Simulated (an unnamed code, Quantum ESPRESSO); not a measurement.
# TmMg (Pm-3m): what goes wrong in a phonon run, part 2 of 2

Wanted: the program's answer to mistakes in the inputs for TmMg (Pm-3m).

Quantum ESPRESSO 7.5; DFT PBEsol, scalar-relativistic, plane waves, PseudoDojo norm-conserving, 4f in core pseudopotentials.

So far. Step 3 (Zone-centre response): The acoustic modes at Γ come out as far as 18.1 cm⁻¹ from zero, where they should vanish, a sizeable error of basis and grid or of the response kernel of this functional.

### Step 7. Response at one wavevector: a smearing far too narrow for the mesh

The response is run on the faulty ground state of the step before.

It starts from a fresh copy of the ground state of step 6.

Contents of ph.in:

```
phonons
&inputph
   prefix = 'x'
   outdir = './tmp'
   fildyn = 'b.dyn'
   tr2_ph = 1.0d-18
   alpha_mix(1) = 0.4
   nmix_ph = 8
   niter_ph = 50
/
0.500000000262 0.000000000000 0.000000000000
```

Started as:

```
> OMP_NUM_THREADS=1 mpirun -n 4 ph.x -nk 4 -in ph.in > ph.out
```

The log of the run:

```text
[banners, grids, parts of the stress and lines that vanish by symmetry left out]
[banner, memory and clock lines left out]
Program PHONON v.7.5

     ./tmp/x.save/

     IMPORTANT: XC functional enforced from input :
     Exchange-correlation= PBESOL
                           (   1   4  10   8   0   0   0)
     Any further DFT definition will be discarded
     Please, verify this is what you really want

     G-vector sticks info

     Reading collected, re-writing distributed wavefunctions in ./tmp/

     Number and degeneracy of irreps per q-point
       N         xq(1)         xq(2)         xq(3)   N irreps
       1   0.500000000   0.000000000   0.000000000       4
        1   2   1   2

     Calculation of q =    0.5000000   0.0000000   0.0000000

     G-vector sticks info

     Title:
     phonons

     bravais-lattice index     =            1
     lattice parameter (alat)  =       6.9689  a.u.
     unit-cell volume          =     338.4527 (a.u.)^3
     number of atoms/cell      =            2
     number of atomic types    =            2
     number of electrons       =        21.00
     number of Kohn-Sham states=           15
     kinetic-energy cutoff     =      76.0000  Ry
     charge density cutoff     =     304.0000  Ry
     Exchange-correlation= PBESOL
                           (   1   4  10   8   0   0   0)

     celldm(1)=   6.968928  celldm(2)=   0.000000  celldm(3)=   0.000000
     celldm(4)=   0.000000  celldm(5)=   0.000000  celldm(6)=   0.000000

     crystal axes: (cart. coord. in units of alat)
               a(1) = (   1.000000   0.000000   0.000000 )
               a(2) = (   0.000000   1.000000   0.000000 )
               a(3) = (   0.000000   0.000000   1.000000 )

     reciprocal axes: (cart. coord. in units 2 pi/alat)
               b(1) = (  1.000000  0.000000  0.000000 )
               b(2) = (  0.000000  1.000000  0.000000 )
               b(3) = (  0.000000  0.000000  1.000000 )

     PseudoPot. # 1 for Tm read from file:
     ./pseudo/Tm.upf
     Pseudo is Norm-conserving + core correction, Zval = 11.0
     Using radial grid of 1946 points,  7 beta functions with:
                l(1) =   0
                l(2) =   0
                l(3) =   1
                l(4) =   1
                l(5) =   2
                l(6) =   2
                l(7) =   3

     PseudoPot. # 2 for Mg read from file:
     ./pseudo/Mg.upf
     Pseudo is Norm-conserving, Zval = 10.0
     Using radial grid of 1510 points,  4 beta functions with:
                l(1) =   0
                l(2) =   0
                l(3) =   1
                l(4) =   1

     atomic species   valence    mass     pseudopotential
     Tm               11.00   168.93420     Tm( 1.00)
     Mg               10.00    24.30500     Mg( 1.00)

     48 Sym. Ops., with inversion, found

   Cartesian axes

     site n.     atom                  positions (alat units)
         1        Tm     tau(   1) = (   0.5000000   0.5000000   0.5000000  )
         2        Mg     tau(   2) = (   0.0000000   0.0000000   0.0000000  )

     number of k points=   150  Marzari-Vanderbilt smearing, width (Ry)=  0.0005

     Number of k-points >= 100: set verbosity='high' to print them.

     Dense  grid:    30215 G-vectors     FFT dimensions: (  40,  40,  40)

     The potential is recalculated from file :
     .x.save/charge-density

     Starting wfcs are   15 atomic wfcs

     Band Structure Calculation
     Davidson diagonalization with overlap

     ethr =  4.76E-11,  avg # of iterations = 12.4

     End of band structure calculation

     Number of k-points >= 100: set verbosity='high' to print the bands.

     the Fermi energy is     8.4647 ev

     Writing config to output data dir .x.save/ :
     XML data file

     phonons

     bravais-lattice index     =            1
     lattice parameter (alat)  =       6.9689  a.u.
     unit-cell volume          =     338.4527 (a.u.)^3
     number of atoms/cell      =            2
     number of atomic types    =            2
     kinetic-energy cut-off    =      76.0000  Ry
     charge density cut-off    =     304.0000  Ry
     convergence threshold     =      1.0E-18
     beta                      =       0.4000
     number of iterations used =            8
     Exchange-correlation= PBESOL
                           (   1   4  10   8   0   0   0)

     celldm(1)=    6.96893  celldm(2)=    0.00000  celldm(3)=    0.00000
     celldm(4)=    0.00000  celldm(5)=    0.00000  celldm(6)=    0.00000

     crystal axes: (cart. coord. in units of alat)
               a(1) = (  1.0000  0.0000  0.0000 )
               a(2) = (  0.0000  1.0000  0.0000 )
               a(3) = (  0.0000  0.0000  1.0000 )

     reciprocal axes: (cart. coord. in units 2 pi/alat)
               b(1) = (  1.0000  0.0000  0.0000 )
               b(2) = (  0.0000  1.0000  0.0000 )
               b(3) = (  0.0000  0.0000  1.0000 )

     Atoms inside the unit cell:

     Cartesian axes

     site n.  atom      mass           positions (alat units)
        1  Tm    168.9342   tau(    1) = (    0.50000    0.50000    0.50000  )
        2  Mg     24.3050   tau(    2) = (    0.00000    0.00000    0.00000  )

     Computing dynamical matrix for
                    q = (   0.5000000   0.0000000   0.0000000 )

     17 Sym.Ops. (with q -> -q+G )

     G cutoff =  373.9778  (  30215 G-vectors)     FFT grid: ( 40, 40, 40)

     number of k points=   150  Marzari-Vanderbilt smearing, width (Ry)=  0.0005

     PseudoPot. # 1 for Tm read from file:
     ./pseudo/Tm.upf
     Pseudo is Norm-conserving + core correction, Zval = 11.0
     Using radial grid of 1946 points,  7 beta functions with:
                l(1) =   0
                l(2) =   0
                l(3) =   1
                l(4) =   1
                l(5) =   2
                l(6) =   2
                l(7) =   3

     PseudoPot. # 2 for Mg read from file:
     ./pseudo/Mg.upf
     Pseudo is Norm-conserving, Zval = 10.0
     Using radial grid of 1510 points,  4 beta functions with:
                l(1) =   0
                l(2) =   0
                l(3) =   1
                l(4) =   1

     Mode symmetry, D_4h(4/mmm) point group:

     Atomic displacements:
     There are    4 irreducible representations

     Representation     1      1 modes -  To be done

     Representation     2      2 modes -  To be done

     Representation     3      1 modes -  To be done

     Representation     4      2 modes -  To be done

     Message from routine init_vloc:
     Interpolation table for Vloc re-allocated

     Alpha used in Ewald sum =   2.8000

     Representation #   1 mode #   1

     Self-consistent Calculation

      iter #   1   av.it.:   6.4
      thresh= 1.000E-02 alpha_mix =  0.400 |ddv_scf|^2 =  5.850E-04

      iter #   2   av.it.:   8.6
      thresh= 2.419E-03 alpha_mix =  0.400 |ddv_scf|^2 =  8.972E-04

      iter #   3   av.it.:   7.9
      thresh= 2.995E-03 alpha_mix =  0.400 |ddv_scf|^2 =  2.165E-07

      iter #   4   av.it.:   9.8
      thresh= 4.653E-05 alpha_mix =  0.400 |ddv_scf|^2 =  5.137E-09

      iter #   5   av.it.:  10.0
      thresh= 7.168E-06 alpha_mix =  0.400 |ddv_scf|^2 =  8.561E-10

      iter #   6   av.it.:  10.8
      thresh= 2.926E-06 alpha_mix =  0.400 |ddv_scf|^2 =  6.816E-12

      iter #   7   av.it.:  10.7
      thresh= 2.611E-07 alpha_mix =  0.400 |ddv_scf|^2 =  2.957E-13

      iter #   8   av.it.:  10.3
      thresh= 5.437E-08 alpha_mix =  0.400 |ddv_scf|^2 =  2.698E-14

      iter #   9   av.it.:  10.9
      thresh= 1.643E-08 alpha_mix =  0.400 |ddv_scf|^2 =  1.129E-15

      iter #  10   av.it.:  10.8
      thresh= 3.360E-09 alpha_mix =  0.400 |ddv_scf|^2 =  1.693E-17

      iter #  11   av.it.:  10.0
      thresh= 4.115E-10 alpha_mix =  0.400 |ddv_scf|^2 =  1.770E-18

      iter #  12   av.it.:  10.7
      thresh= 1.331E-10 alpha_mix =  0.400 |ddv_scf|^2 =  9.690E-21

     End of self-consistent calculation

     Convergence has been achieved

     Representation #   2 modes #   2   3

     Self-consistent Calculation

      iter #   1   av.it.:   5.4
      thresh= 1.000E-02 alpha_mix =  0.400 |ddv_scf|^2 =  1.603E-06

      iter #   2   av.it.:   9.6
      thresh= 1.266E-04 alpha_mix =  0.400 |ddv_scf|^2 =  1.180E-07

[...]
End of self-consistent calculation

     Convergence has been achieved

     Representation #   3 mode #   4

     Self-consistent Calculation

[...]
End of self-consistent calculation

     Convergence has been achieved

     Representation #   4 modes #   5   6

     Self-consistent Calculation

[...]
iter #   3   av.it.:  10.6
      thresh= 7.889E-05 alpha_mix =  0.400 |ddv_scf|^2 =  1.429E-08

      iter #   4   av.it.:  11.5
      thresh= 1.195E-05 alpha_mix =  0.400 |ddv_scf|^2 =  2.165E-10

      iter #   5   av.it.:  10.4
      thresh= 1.471E-06 alpha_mix =  0.400 |ddv_scf|^2 =  1.343E-11

      iter #   6   av.it.:  11.0
      thresh= 3.665E-07 alpha_mix =  0.400 |ddv_scf|^2 =  3.567E-13

      iter #   7   av.it.:  11.7
      thresh= 5.972E-08 alpha_mix =  0.400 |ddv_scf|^2 =  9.267E-16

      iter #   8   av.it.:  10.6
      thresh= 3.044E-09 alpha_mix =  0.400 |ddv_scf|^2 =  2.511E-16

      iter #   9   av.it.:  11.5
      thresh= 1.584E-09 alpha_mix =  0.400 |ddv_scf|^2 =  3.524E-19

     End of self-consistent calculation

     Convergence has been achieved

     Number of q in the star =    3
     List of q in the star:
          1   0.500000000   0.000000000   0.000000000
          2   0.000000000   0.000000000   0.500000000
          3   0.000000000   0.500000000   0.000000000

     Diagonalizing the dynamical matrix

     q = (    0.500000000   0.000000000   0.000000000 )

 **************************************************************************
     freq (    1) =       2.602338 [THz] =      86.804654 [cm-1]
     freq (    2) =       2.602338 [THz] =      86.804654 [cm-1]
     freq (    3) =       2.795799 [THz] =      93.257815 [cm-1]
     freq (    4) =       6.440535 [THz] =     214.833111 [cm-1]
     freq (    5) =       6.869844 [THz] =     229.153346 [cm-1]
     freq (    6) =       6.869844 [THz] =     229.153346 [cm-1]
 **************************************************************************

     Mode symmetry, D_4h(4/mmm) point group:

     freq (   1-   2) =         86.8  [cm-1]   --> E_g  X_5  M_5
     freq (   3-   3) =         93.3  [cm-1]   --> A_1g X_1  M_1
     freq (   4-   4) =        214.8  [cm-1]   --> A_2u X_4' M_4'
     freq (   5-   6) =        229.2  [cm-1]   --> E_u  X_5' M_5'
```

The program raised no error, yet the settings are not those of a careful run.

The fault: a smearing far too narrow for the mesh.

With so few points the Fermi surface is sampled by chance; width and mesh have to be chosen together.

### Step 8. Results

| Property | Result |
| --- | --- |
| Gamma-only wave functions (pw.x) | ran to the end; the pressure is -17.18 GPa against -0.02300 GPa in the sound run |
| Gamma-only wave functions (ph.x) | refused: Error in routine phq_readin (1): cannot start from pw.x data file using Gamma-point tricks |
| A smearing far too narrow for the mesh (pw.x) | ran to the end; the pressure is -0.131 GPa against -0.02300 GPa in the sound run |
| A smearing far too narrow for the mesh (ph.x) | ran to the end |

An error message ends the chain for Gamma-only wave functions. It runs on without an error for a smearing far too narrow for the mesh; there the results, not the exit status, have to be read.

[Host names and launcher messages were left out of these logs when they were recorded.]

[Logs are printed without paths, hosts, clocks, repeated set-up lines and the standing remarks that a program may print on its own settings, such as how far it seeks lower states.]

[Hosts, paths, dates, database ids (printed as entryN), source tags and the programs' standing remarks are cut or masked in the printed files.]
